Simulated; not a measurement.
# Calculated records

```cif
data_libr
_symmetry_space_group_name_H-M 'Fm-3m'
_symmetry_Int_Tables_number 225
_cell_length_a 5.5108
_cell_length_b 5.5108
_cell_length_c 5.5108
_cell_angle_alpha 90.000
_cell_angle_beta 90.000
_cell_angle_gamma 90.000
_cell_volume 167.36
loop_
_atom_site_label
_atom_site_type_symbol
_atom_site_symmetry_multiplicity
_atom_site_Wyckoff_symbol
_atom_site_fract_x
_atom_site_fract_y
_atom_site_fract_z
_atom_site_occupancy
Li1 Li 4 a 0.00000 0.00000 0.00000 1
Br1 Br 4 b 0.50000 0.00000 0.00000 1
_calc_subject 'Lattice dynamics of LiBr (Fm-3m)'
_calc_method 'DFT PBE, scalar-relativistic, plane waves, PAW'
_calc_program 'unnamed code'
_calc_settings_of_one_run 'cutoff 420 eV, 8×8×8 k-mesh, 4×4×4 q-mesh, fixed occupations'
_calc_cost '5 runs, 46 s in all on 4 threads of Arm Neoverse V2, shared host (the runs of this entry)'
_calc_notes 'With the macroscopic field of the longitudinal modes the top of the zone-centre spectrum lies at 321 cm⁻¹, against 141 cm⁻¹ without it. These are harmonic frequencies at zero temperature: anharmonic shifts, linewidths and thermal expansion are left out.'
_calc_space_group_after_relaxation_within_0p01_a 'Fm-3m'
_calc_volume_per_atom '20.9 Å³'
_calc_gap_on_the_k_mesh '4.92 eV'
_calc_highest_optical_mode_at_the_zone_centre_no_lo_to_term '141 cm⁻¹'
_calc_top_of_the_zone_centre_spectrum_with_the_field '321 cm⁻¹'
_calc_lowest_optical_zone_centre_mode '141 cm⁻¹'
_calc_mean_high_frequency_dielectric_constant '3.41'
_calc_mean_static_dielectric_constant '17.7'
_calc_largest_born_charge_third_of_the_trace '1.24 e'
_calc_lowest_mode_on_the_q_mesh_acoustic_modes_at_gamma_apart '46.0 cm⁻¹'
_calc_highest_frequency_on_the_path_or_at_a_solved_wavevector '345 cm⁻¹'
_calc_zero_point_energy_per_atom '25.9 meV'
_calc_heat_capacity_at_300_k '23.8 J/(mol atoms K)'
_calc_vibrational_entropy_at_300_k '38.8 J/(mol atoms K)'
_calc_debye_temperature_second_moment '291 K'
_calc_imaginary_modes_on_the_4x4x4_q_mesh 'none'
```

[Logs are printed without paths, hosts, clocks, repeated set-up lines and the standing remarks that a program may print on its own settings, such as how far it seeks lower states.]

[Hosts, paths, dates, database ids (printed as entryN), source tags and the programs' standing remarks are cut or masked in the printed files.]
